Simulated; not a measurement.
# BP (F-43m): B_i (6-fold void), q = +1, part 2 of 2

Aim: the structure, spin and electronic states of B_i (6-fold void) in BP (F-43m) with charge +1. The model is a cell of 54 host atoms with 1 B put in.

Plane-wave PAW DFT, r2SCAN; relaxation and single points of a defect supercell at fixed charge in a uniform background.

So far: The structure; Relaxing the atoms, r2SCAN.

## Step 3: Levels and charges at this geometry

Level of this step: plane-wave PAW DFT, r2SCAN; single point of a charged defect supercell on the structure relaxed with r2SCAN; PAW set soft_1.

This run also reports how far each state near the gap is spread.

qp1.point/input.yaml reads:

```yaml
crystal:
  checkpoint: "../qp1.relax.run"
  host: checkpoint
total_charge: 1
basis:
  ecutwfc: 500
  xc_grid: 2
hamiltonian:
  xc: r2scan
  pseudopotentials: { kind: paw, paw: { folder: soft_1 } }
kpoints:
  mp_grid: { grid: [2, 2, 2], shift: [0.5, 0.5, 0.5] }
scf:
  occupations: { method: fixed }
  max_iter: 80
output:
  forces: true
  eigenvalues: true
  charged_corrections:
    epsilon: 9.31
    static_epsilon: 9.42
    defect_position: [0.791667, 0.125, 0.291667]
  eigenstates: { localisation: true }
  populations: true
  band_densities: [{ bands: [v1, v1] }, { bands: [c1, c1] }]
  write_density: true
  write_potential: true
  volumetric_format: npy
checkpoint:
  read: "../qp1.relax.run"
  write: "../qp1.point.run"
  compress: false
  write_wavefunctions: false
  write_every: 100000
```

Run with:

```console
> dft run input.yaml --threads 4 --pin off --max-ram 7536MiB --backend cpu --events-out ev --progress --plain --runs-dir out
```

Numbers of over 12 decimals in the logs are rounded to 6 here.

The log of the run:

```text
[...]
crystal.checkpoint: the structure is that of <dir>, a `relax` run, at its step 6: its result, under r2scan at a charge of 1 e; 55 atoms read, 0 with a starting moment; crystal.structure_sha256 for this input is
[...]
Crystal: 55 atoms, lattice volume = 630.129 Å³
Basis set: ecut = 500 eV, 16049 PW (Γ), exchange–correlation on 144×144×144 points (8 copies of the dense FFT grid, shifted against one another)
Bands: 164, of which v1, the nominal top of the filled ones, is band 109 counted from 1 (108 counted from 0)
Symmetry: 1 space group operations
[...]
k-points: 4 of 8 (time reversal used)
[...]
SCF iter   1: F=—  HF=-24911.015124 eV  |F-HF|=—  |Δ(HF+E_count)|=         —  Δρ=1.11e-6  dr2=6.15e-9  dr2_τ=1.10e-10  ethr=8.95e-12  ⟨swp⟩=3.0  Hψ=1528  notcnv=0
[...]
SCF iter   2: F=-24911.015124 eV  HF=-24911.015124 eV  |F-HF|=1.83e-9  |Δ(HF+E_count)|=   2.95e-9  Δρ=7.12e-7  dr2=2.55e-9  dr2_τ=4.19e-11  ethr=2.82e-12  ⟨swp⟩=8.8  Hψ=2955  notcnv=0
SCF 1 converged in 2 iterations: F = -24911.015124 eV  dr2 = 2.55e-9
[...]
SCF converged after 2 iterations
Free energy (F): -24911.015124 eV
[...]
Internal energy: -24911.015124 eV  (E = F + TS)
E sigma→0 (E₀):  -24911.015124 eV
Fermi energy:    9.888015 eV
[...]
--- Forces (eV/Å), atoms counted from 1 ---
  atom   1  B     -0.00226766    -0.00178567     0.00921428
  atom   2  P      0.00994760    -0.00488072     0.00316330
  atom   3  B     -0.00044897     0.00817930    -0.01188462
  [... 16 atoms left out ...]
  atom  20  P      0.01196920     0.00781973     0.00191634
  [... 1 atom left out ...]
  atom  22  P      0.00810513    -0.00147554    -0.00662123
  [... 15 atoms left out ...]
  atom  38  P     -0.00169896    -0.00283550     0.00940988
  atom  39  B      0.00390272     0.00476248     0.00579114
  [... 1 atom left out ...]
  atom  41  B     -0.00105103     0.00228985     0.00071973
  atom  42  P      0.00389842    -0.00226777    -0.00324022
  [... 2 atoms left out ...]
  atom  45  B      0.00124132    -0.00326601    -0.00711462
  [... 4 atoms left out ...]
  atom  50  P     -0.00188529     0.00157177    -0.00342714
  [... 4 atoms left out ...]
  atom  55  B     -0.00806082    -0.00987390     0.01132494
  max |Σ_I F_I| component: 3.52e-3 eV/Å
--- Charged-cell corrections in eV (Makov–Payne, q = +1.000 e, ε = 9.310 of the electrons, 9.420 with the ions) ---
[...]
E_corr1          = +0.260537  (monopole, q²α_M/2εL)
  F Makov-Payne    = n/a  (the rows are of the electrons' constant alone; dft place-levels tells what screens the charge)
[...]
--- Band table (eV) ---
[...]
[... further k-points left out ...]
--- Löwdin populations: 55 sites ---
  site symbol       q [e]
     0      B      3.6486
     1      P      4.2880
     2      B      3.4942
  [... 16 atoms left out ...]
    19      P      4.1332
  [... 1 atom left out ...]
    21      P      4.2723
  [... 15 atoms left out ...]
    37      P      4.1354
    38      B      3.4945
  [... 1 atom left out ...]
    40      B      3.6354
    41      P      4.2680
  [... 2 atoms left out ...]
    44      B      3.4936
  [... 4 atoms left out ...]
    49      P      4.1332
  [... 4 atoms left out ...]
    54      B      3.4034
  spilling = 0.008804 (of n_electrons = 218.000000)
--- Band densities, each state counted as filled ---
  window                                       electrons  max residual (eV)  cut levels
  bands: [v1, v1]                               2.000000             2.5e-9           0
  bands: [c1, c1]                               2.000000             1.6e-5           0
```

Run time: 28 s. Hardware: 4 threads of Intel Xeon Platinum 8259CL at 2.50GHz (Skylake/Cascade Lake), shared host; peak memory 2.6 GiB; 1.7 min of CPU time.

From eigenstates.tsv, first k-point; energies on the run's zero. The participation number counts the atoms that a state is spread over, of 55; bands count from 0.

| spin | band | energy (eV) | occupation | participation | largest share on | share |
| --- | --- | --- | --- | --- | --- | --- |
| both | 103 | 8.069 | 2.00 | 53.7 | P10 | 0.02 |
| both | 104 | 8.135 | 2.00 | 51.4 | B25 | 0.03 |
| both | 105 | 8.319 | 2.00 | 53.1 | B31 | 0.02 |
| both | 106 | 8.961 | 2.00 | 42.1 | B55 | 0.09 |
| both | 107 | 9.113 | 2.00 | 53.2 | B31 | 0.02 |
| both | 108 | 9.260 | 2.00 | 13.4 | B55 | 0.25 |
| both | 109 | 10.334 | 0.00 | 19.6 | B55 | 0.15 |
| both | 110 | 10.936 | 0.00 | 37.8 | P20 | 0.06 |
| both | 111 | 10.941 | 0.00 | 43.0 | P38 | 0.07 |
| both | 112 | 11.326 | 0.00 | 51.6 | P14 | 0.03 |
| both | 113 | 11.433 | 0.00 | 48.3 | P20 | 0.03 |

Under r2SCAN at the first k-point of a 2×2×2 shifted mesh, the highest filled state is spread over 13 of 55 atoms, and the lowest empty one, 1.07 eV above it, is spread over 20 of 55 atoms.

Valence electrons by atom (Löwdin), nearest atoms first, with the excess over far atoms of the same element, which can also hold differences between inequivalent host sites (the log counts sites from 0):

| atom | distance from the centre (Å) | electrons | excess |
| --- | --- | --- | --- |
| B55 | 0.05 | 3.403 | -0.221 |
| B45 | 1.86 | 3.494 | -0.131 |
| B3 | 1.87 | 3.494 | -0.131 |
| B39 | 1.87 | 3.494 | -0.130 |
| P20 | 1.93 | 4.133 | -0.146 |
| P38 | 1.93 | 4.135 | -0.144 |
| P50 | 1.94 | 4.133 | -0.146 |
| P42 | 2.97 | 4.268 | -0.011 |

Smooth density of the highest filled band in the ab plane at fractional z = 0.292, through the centre, with atoms of P and B within 0.45 Å of it.

Ten steps, logarithmic in the rise over the least value, from '_' (0.00 Å⁻³) to '@' (0.10 Å⁻³), each cell a mean:
```
====--====--::............::::--==----====::....::::--
::::--====--....________......::--==--::::::::::::::::
__....::----::..__________......::----::......::::::..
..____..::----::..__________....::::::....____::======
==::______..::::..______________..::::..______..==++++
++==::______....::..______________..::..______..--++**
**++--..______..::::..____________..::::..____..::==++
==----::..______..::::..__________..::::..______..::--
........__________..::::....______....::....____......
..........__________....::::....................____..
........::::..__________..::--::::::::..____......__..
........::::::____________::--======--..______........
......................____..::--====--::..____........
..................::--::____..::--==--::..____..::::..
::::::............--++==::..__..--====--::____..--==--
==::::............--****++--__..--==++++--::__..==++++
**==::......__....--++****++--..::--++++==::....==++**
++==--......____..::--++++++==::::::--==--::....::++++
----::........__......::------::..::::----::::::..::--
__..______......________......::::..--==****==--......
..____________....__________..::::..::==##@@%%==::..::
--::..________......________....--------++%%%%++::----
++--::::........::::::........::--==++==--==++==--==++
++==------::......::::::..::::------++++==::::--::--++
```
Columns run along a (9.6 Å), rows up along b (9.6 Å). Atoms in or near the plane, at fractional coordinates: P at (0.25, 0.25), B at (0.99, 0.00), P at (0.25, 0.58), B at (0.00, 0.33), P at (0.25, 0.92), B at (0.00, 0.66), P at (0.58, 0.25), B at (0.33, 0.00), P at (0.58, 0.58), B at (0.33, 0.33), P at (0.58, 0.92), B at (0.33, 0.66), P at (0.92, 0.26), B at (0.67, 0.00) and more.

Smooth density of the lowest empty band in the ab plane at fractional z = 0.292, through the centre, with atoms of P and B within 0.45 Å of it.

Values in Å⁻³, 13 rows by 16 columns, each cell a mean:
```
0.027 0.007 0.023 0.026 0.006 0.008 0.009 0.004 0.016 0.027 0.012 0.019 0.033 0.029 0.019 0.037
0.021 0.005 0.011 0.024 0.005 0.005 0.009 0.007 0.005 0.013 0.022 0.005 0.012 0.032 0.026 0.028
0.008 0.004 0.003 0.006 0.003 0.005 0.008 0.008 0.008 0.005 0.006 0.005 0.002 0.003 0.009 0.016
0.040 0.012 0.004 0.002 0.002 0.007 0.010 0.008 0.008 0.009 0.007 0.003 0.002 0.003 0.009 0.038
0.009 0.005 0.002 0.002 0.001 0.002 0.005 0.003 0.003 0.004 0.007 0.004 0.001 0.002 0.004 0.006
0.006 0.003 0.006 0.008 0.002 0.002 0.002 0.005 0.014 0.017 0.013 0.004 0.002 0.002 0.004 0.008
0.008 0.006 0.006 0.009 0.003 0.003 0.003 0.004 0.010 0.025 0.023 0.006 0.002 0.003 0.005 0.006
0.004 0.005 0.006 0.005 0.002 0.010 0.012 0.004 0.005 0.007 0.010 0.010 0.006 0.002 0.009 0.014
0.031 0.005 0.007 0.009 0.003 0.018 0.046 0.012 0.016 0.036 0.027 0.025 0.033 0.027 0.007 0.036
0.021 0.013 0.005 0.006 0.005 0.008 0.023 0.015 0.014 0.038 0.016 0.008 0.012 0.032 0.027 0.011
0.011 0.003 0.004 0.003 0.002 0.003 0.004 0.003 0.020 0.044 0.010 0.040 0.058 0.031 0.019 0.042
0.029 0.004 0.002 0.002 0.002 0.002 0.002 0.002 0.006 0.030 0.023 0.026 0.061 0.066 0.020 0.024
0.027 0.009 0.008 0.007 0.004 0.005 0.004 0.005 0.008 0.007 0.023 0.019 0.019 0.033 0.014 0.011
```
Columns run along a (9.6 Å), rows up along b (9.6 Å). Atoms in or near the plane, at fractional coordinates: P at (0.25, 0.25), B at (0.99, 0.00), P at (0.25, 0.58), B at (0.00, 0.33), P at (0.25, 0.92), B at (0.00, 0.66), P at (0.58, 0.25), B at (0.33, 0.00), P at (0.58, 0.58), B at (0.33, 0.33), P at (0.58, 0.92), B at (0.33, 0.66), P at (0.92, 0.26), B at (0.67, 0.00) and more.

Electrostatic potential energy in the ab plane at fractional z = 0.292, through the centre, with atoms of P and B within 0.45 Å of it. With pseudopotentials it is smooth inside the atoms' cores, unlike the true potential.

Values in eV, 13 rows by 16 columns, each cell a mean:
```
 -6   0  -9 -30 -14  -6  -6  -1 -26 -23  -4  -6   1 -14 -24  -6
  4  10   2 -27 -33  -4   9   8 -16 -35 -16   7   9  -4 -31 -24
  5  11  11   6  -4   2  10  11   9  -1  -2   8  11  10   2  -4
-14   6   9   9  -2 -18   0   9   9   4 -16  -8   8   9   8  -9
-19  -5  -5 -18  -6 -15 -13   1 -15  -9  -9 -19   0 -12 -15  -5
  4   7  -3 -34 -33  -2   7   4 -26 -37 -12   6   7 -14 -38 -24
  4  11  10  -2 -15  -2  10  11   3 -14  -9   8  11   8  -9 -14
 -3   9  11  10   0  -7   6  11  10   6  -4   3  10  11   8  -4
-26  -4   1  -4  -2 -23 -13   3  -3   1 -14 -20   2  -1  -1  -7
  1   3  -7 -36 -26  -1   2   1 -27 -30  -5  -2   2 -15 -35 -15
  4  11   7 -15 -27  -5  10  10  -4 -24 -11  -6 -19  -8 -19 -20
  4  11  11   9   1   0   9  11  10   5  -1  -2 -26 -27   1  -1
-21   3   6   5  -2 -25  -8   7   5   4 -16 -16   0  -5   1 -11
```
Columns run along a (9.6 Å; values clipped at the 3rd and 97th percentile), rows up along b (9.6 Å). Atoms in or near the plane, at fractional coordinates: P at (0.25, 0.25), B at (0.99, 0.00), P at (0.25, 0.58), B at (0.00, 0.33), P at (0.25, 0.92), B at (0.00, 0.66), P at (0.58, 0.25), B at (0.33, 0.00), P at (0.58, 0.58), B at (0.33, 0.33), P at (0.58, 0.92), B at (0.33, 0.66), P at (0.92, 0.26), B at (0.67, 0.00) and more.

From the caveats of place-levels on the r2SCAN run of this state at a 2×2×2 shifted mesh, each cut to its opening words:

- charge +1: it parts from the run at its places by a charge that spreads by about 1.9 Å along one vector (1.4 Å or more is wide), by the spins about the atoms, where the [...]
- charge +1: its alignment with the host at atomic sites is doubtful: the mean over the far sites moves by -0.1052 eV from their farther parts to their nearer, more than [...]

## Step 4: Outcome

| Property | Result |
| --- | --- |
| charge | +1 |
| total moment | none, the run has no spin polarisation |
| energy gained in the first finished relaxation of this state as set up | 1.99 eV, from the start as set up |
| largest displacement from the places given at the start | 0.11 Å |
| neighbours of B55 | B 1.86, B 1.86, B 1.86, P 1.94, P 1.94, P 1.94 Å |
| highest filled state at the first k-point | spread over 13 of 55 atoms |
| lowest empty state at the first k-point | 1.07 eV above it, spread over 20 of 55 atoms |

At charge +1 the cell relaxes by 1.99 eV from its start (a figure that depends in part on that start) in its first finished relaxation; after the last one (r2SCAN) atoms stand up to 0.11 Å from the places given at the start; at the first k-point the highest filled state is spread over 13 of 55 atoms and the lowest empty one lies 1.07 eV above it. place-levels (r2SCAN) holds charge +1 at 0 μB (lowest) and 2 μB (0.42 eV over the lowest), and puts (+2/+1) at -0.28 eV (no change of the lowest state) and (+1/0) at 1.01 eV above the valence top, with a gap of 1.41 eV. The energy fell by 1.991 eV from the randomly displaced start; against the sites as typed, P38 ends farthest off, by 0.11 Å, once the mean shift is taken out. Against a neutral run at the same places, place-levels reads the difference in charge as wide (1.94 Å where it is widest against the cell, wide from 1.36 Å); the carrier so read can be that of either run. What this leaves open: r2SCAN makes the gap too small and tends to spread out bound carriers.

[Logs are printed without paths, hosts, clocks, repeated set-up lines and the standing remarks that a program may print on its own settings, such as how far it seeks lower states.]

[Hosts, paths, dates, database ids (printed as entryN), source tags and the programs' standing remarks are cut or masked in the printed files.]

[A defect's name tells the site on which it was built; relaxed atoms can leave that site.]

[For some hosts the program warned that the k-mesh of the response run may be too coarse for force constants and the static dielectric constant; such warnings are not shown here.]
